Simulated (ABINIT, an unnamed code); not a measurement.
# Li2O (Fm-3m): G0W0 on several meshes in ABINIT, part 2 of 2

Wanted: mesh dependence of G0W0 for Li2O (Fm-3m).

ABINIT 10.8.3.22 (patched build); LDA and many-body steps on it, plane waves. Known limits of the many-body steps: not at the basis limit; coarse k mesh.

So far. Step 4 (4×4×4): The gap on the mesh goes from 4.84 eV to 7.26 eV, a correction of +2.42 eV. Step 5 (Empty states on the mesh, 6×6×6 mesh, 39 bands): On this mesh the gap is 4.840 eV.

## Step 6: Screening, 6×6×6 mesh, 35 bands, screening to 141.5 eV

This step: RPA screening on LDA, plane waves, norm-conserving pseudopotentials.

The input, run.abi:

```
acell 3*1.0 Angstrom
rprim 
  -0.000000000000 2.305000000000 2.305000000000
  2.305000000000 0.000000000000 2.305000000000
  2.305000000000 2.305000000000 -0.000000000000
ntypat 2
znucl 3 8
natom 3
typat 1 1 2
xred 
  0.250000000000 0.250000000000 0.250000000000
  0.750000000000 0.750000000000 0.750000000000
  0.000000000000 0.000000000000 0.000000000000
pp_dirpath "pseudos"
pseudos "Li.upf, O.upf"
ecut 36
ngkpt 6 6 6
nshiftk 1
shiftk 0 0 0
kptopt 1
chksymbreak 0
istwfk *1
occopt 1
irdwfk 1
optdriver 3
nband 35
ecuteps 5.2
inclvkb 2
awtr 1
symchi 1
indata_prefix "in"
outdata_prefix "out"
tmpdata_prefix "tmp"
```

Command:

```bash
abinit run.abi > log
```

Numbers of over 12 decimals in the logs are rounded to 6 here.

Output:

```text
.Version 10.8.3.22 of ABINIT. v10.8.2 released Aug 2026.

 Symmetries : space group Fm -3 m (#225); Bravais cF (face-center cubic)
[... echo of the input left out ...]
== DATASET  1 ==================================================================
-   mpi_nproc: 1, omp_nthreads: -1 (-1 if OMP is not activated)

--- !DatasetInfo
iteration_state: {dtset: 1, }
dimensions: {natom: 3, nkpt: 16, mband: 35, nsppol: 1, nspinor: 1, nspden: 1, mpw: 1724, }
cutoff_energies: {ecut:  36.0, pawecutdg:  -1.0, }
electrons: {nelect:   1.20000000E+01, charge:   0.00000000E+00, occopt:   1.00000000E+00, tsmear:   1.00000000E-02, }

 SCREENING: Calculation of the susceptibility and dielectric matrices

 Based on a program developped by R.W. Godby, V. Olevano, G. Onida, and L. Reining.
 Incorporated in ABINIT by V. Olevano, G.-M. Rignanese, and M. Torrent.
.Using double precision arithmetic ; gwpc =  8

[... cell and pseudopotentials left out ...]
--------------------------------------------------------------------------------

 ==== K-mesh for the wavefunctions ====
 Number of points in the irreducible wedge :    16
[... list of points left out ...]
 Together with 48 symmetry operations and time-reversal symmetry
 yields   216 points in the full Brillouin Zone.

 ==== Q-mesh for the screening function ====
 Number of points in the irreducible wedge :    16
[... list of points left out ...]
 Together with 48 symmetry operations and time-reversal symmetry
 yields   216 points in the full Brillouin Zone.

 setmesh: FFT mesh size selected  =    24x   24x   24
          total number of points  =        13824

 vcoul_init : cutoff-mode = AUXILIARY_FUNCTION
 q-points for optical limit:   1
     1)      0.000010    0.000020    0.000030

- screening: taking advantage of time-reversal symmetry
- Maximum band index for partially occupied states nbvw = 6
- Remaining bands to be divided among processors   nbcw = 29
- Number of bands treated by each node ~29

 Number of electrons calculated from density =   12.0000; Expected =   12.0000
 average of density, n =  0.072601
 r_s =    1.4870
 omega_plasma =   25.9912 [eV]

 calculating chi0 at frequencies [eV] :
  1    0.000000E+00    0.000000E+00
  2    0.000000E+00    2.599121E+01

--------------------------------------------------------------------------------
  q-point number  1        q = ( 0.000000, 0.000000, 0.000000) [r.l.u.]
--------------------------------------------------------------------------------
[... chi0 elements left out ...]
 For q-point:  0.000010 0.000020 0.000030
  dielectric constant =   2.7859
  dielectric constant without local fields =   3.0335

  Average fulfillment of the sum rule on Im[epsilon] for q-point    1 :     48.34  [%]
[... wings left out ...]
  q-point number  2        q = ( 0.166667, 0.000000, 0.000000) [r.l.u.]
--------------------------------------------------------------------------------
[... chi0 elements left out ...]
  Average fulfillment of the sum rule on Im[epsilon] for q-point    2 :     71.66  [%]

 [... 14 further q-points ...]
```

Numbers from this step:

```yaml
eps_infinity_with_local_fields_on_this_mesh_along_the_program_s_q_direction: 2.786
the_same_without_local_fields: 3.034
plasma_frequency: 25.99 eV
plane_waves_in_the_screening_matrix: 89
```

## Step 7: 6×6×6

This step: G0W0 on LDA, plane waves, norm-conserving pseudopotentials.

Changes to run.abi since step 6:

```diff
@@ -24,8 +24,17 @@
 irdwfk 1
-optdriver 3
+optdriver 4
 nband 35
+gwcalctyp 0
+ecutsigx 36
+symsigma 1
+nkptgw 2
+kptgw 
+  0.0000000000 0.0000000000 0.0000000000
+  0.5000000000 0.5000000000 0.0000000000
+bdgw 
+  4 10
+  5 9
 ecuteps 5.2
-inclvkb 2
-awtr 1
-symchi 1
+irdscr 1
+ppmodel 1
 indata_prefix "in"
```

Command:

```bash
abinit run.abi > log
```

Output:

```text
.Version 10.8.3.22 of ABINIT. v10.8.2 released Aug 2026.

 Symmetries : space group Fm -3 m (#225); Bravais cF (face-center cubic)
[... echo of the input left out ...]
== DATASET  1 ==================================================================
-   mpi_nproc: 1, omp_nthreads: -1 (-1 if OMP is not activated)

--- !DatasetInfo
iteration_state: {dtset: 1, }
dimensions: {natom: 3, nkpt: 16, mband: 35, nsppol: 1, nspinor: 1, nspden: 1, mpw: 1724, }
cutoff_energies: {ecut:  36.0, pawecutdg:  -1.0, }
electrons: {nelect:   1.20000000E+01, charge:   0.00000000E+00, occopt:   1.00000000E+00, tsmear:   1.00000000E-02, }

 SIGMA: Calculation of the GW corrections

 Based on a program developped by R.W. Godby, V. Olevano, G. Onida, and L. Reining.
 Incorporated in ABINIT by V. Olevano, G.-M. Rignanese, and M. Torrent.
.Using double precision arithmetic ; gwpc =  8

[... cell and pseudopotentials left out ...]
--------------------------------------------------------------------------------

 ==== K-mesh for the wavefunctions ====
 Number of points in the irreducible wedge :    16
[... list of points left out ...]
 Together with 48 symmetry operations and time-reversal symmetry
 yields   216 points in the full Brillouin Zone.

 ==== Q-mesh for screening function ====
 Number of points in the irreducible wedge :    16
[... list of points left out ...]
 Together with 48 symmetry operations and time-reversal symmetry
 yields   216 points in the full Brillouin Zone.

 vcoul_init : cutoff-mode = AUXILIARY_FUNCTION
 q-points for optical limit:   1
     1)      0.000010    0.000020    0.000030
 setmesh: FFT mesh size selected  =    36x   36x   36
          total number of points  =        46656

 Number of electrons calculated from density =   12.0000; Expected =   12.0000
[...]
number of omega for Sigma on real axis              0
 max omega for Sigma on real axis  [eV]           0.00
 zcut for avoiding poles [eV]                     0.10

 EPSILON^-1 parameters (SCR file):
 dimension of the eps^-1 matrix on file             89
 dimension of the eps^-1 matrix used                89
 number of plane-waves for wavefunctions          1687
 number of bands                                    35
 number of q-points in IBZ                          16
 number of frequencies                               2
 number of real frequencies                          1
 number of imag frequencies                          1

 matrix elements of self-energy operator (all in [eV])

 Perturbative Calculation

--- !SelfEnergy_ee
iteration_state: {dtset: 1, }
kpoint     : [   0.000,    0.000,    0.000, ]
spin       : 1
KS_gap     :    5.307
QP_gap     :    7.726
Delta_QP_KS:    2.419
data: !SigmaeeData |
     Band     E0 <VxcDFT>   SigX SigC(E0)      Z dSigC/dE  Sig(E)    E-E0       E
        4   0.575 -19.072 -24.738   4.244   0.789  -0.268 -20.194  -1.122  -0.546
        5   0.575 -19.072 -24.738   4.244   0.789  -0.268 -20.194  -1.122  -0.546
        6   0.575 -19.072 -24.738   4.244   0.789  -0.268 -20.194  -1.122  -0.546
[...]
--- !SelfEnergy_ee
iteration_state: {dtset: 1, }
kpoint     : [   0.500,    0.500,    0.000, ]
spin       : 1
KS_gap     :    6.272
QP_gap     :    8.902
Delta_QP_KS:    2.630
data: !SigmaeeData |
     Band     E0 <VxcDFT>   SigX SigC(E0)      Z dSigC/dE  Sig(E)    E-E0       E
[...]
8  13.891 -12.976  -5.959  -4.242   0.814  -0.228 -10.717   2.259  16.151
        9  13.891 -12.976  -5.959  -4.242   0.814  -0.228 -10.717   2.259  16.151

== END DATASET(S) ==============================================================
================================================================================

 -outvars: echo values of variables after computation  --------
           etotal      0.0000000000E+00
            nband          35
             nkpt          16
          spgroup         225
 [... the other variables as echoed above ...]

 Calculation completed.
```

This step gave:

```yaml
g0w0_gap_on_the_points_computed: 7.273 eV
starting_gap_on_the_mesh: 4.840 eV
k_of_the_valence_top: 0, 0, 0
k_of_the_conduction_bottom: 0.5, 0.5, 0
z_at_the_valence_top: 0.789
z_at_the_conduction_bottom: 0.859
least_direct_g0w0_gap_on_the_computed_points: 7.725 eV
```

Against G0W0 in ABINIT (4×4×4 mesh, 35 bands, screening to 141.5 eV, Godby-Needs plasmon pole), the gap moves by +0.015 eV.

## Step 8: The runs together

```tsv
run	mesh	bands	screening cutoff (eV)	DFT gap (eV)	gap on the mesh (eV)	direct (eV)	ε∞ used
4×4×4	4×4×4	35	141.5	4.840	7.258	7.714	2.83
6×6×6	6×6×6	35	141.5	4.840	7.273	7.725	2.79
```

## Step 9: Outcome

| Property | Result |
| --- | --- |
| 4×4×4 | 7.258 eV |
| 6×6×6 | 7.273 eV |
| known limits | not at the basis limit; coarse k mesh |

6×6×6: +0.015 eV against 4×4×4. Bands and cutoff are finite, so the gap is not at the basis limit. The miss can reach some tenths of an eV and take either sign; the mesh is an error of its own. In the G0W0 runs levels were corrected at 2 k points alone, so a gap called «on the mesh» is the least over those, and an edge elsewhere would be missed. The 4×4×4 mesh is coarse for this cell, which bears on the long-range parts of exchange and screening.

[Paths, hosts, dates, memory and timing lines, banners, echoed tables and standing remarks are left out of the program output.]

[Logs are printed without paths, hosts, clocks, repeated set-up lines and the standing remarks that a program may print on its own settings, such as how far it seeks lower states.]

[Runs of the session that timed out or met a known fault of the program may be left out.]

[Hosts, paths, dates, database ids (printed as entryN), source tags and the programs' standing remarks are cut or masked in the printed files.]

[G0W0 gaps are taken among the corrected bands and points alone; a level outside them can change the order at an edge.]

[Where the unnamed code stands beside ABINIT at settings called matched, ABINIT's density can come from a denser mesh and the files from another edition; pairs whose starting gaps differed by over 0.03 eV were left out, so agreement reads better than it is.]
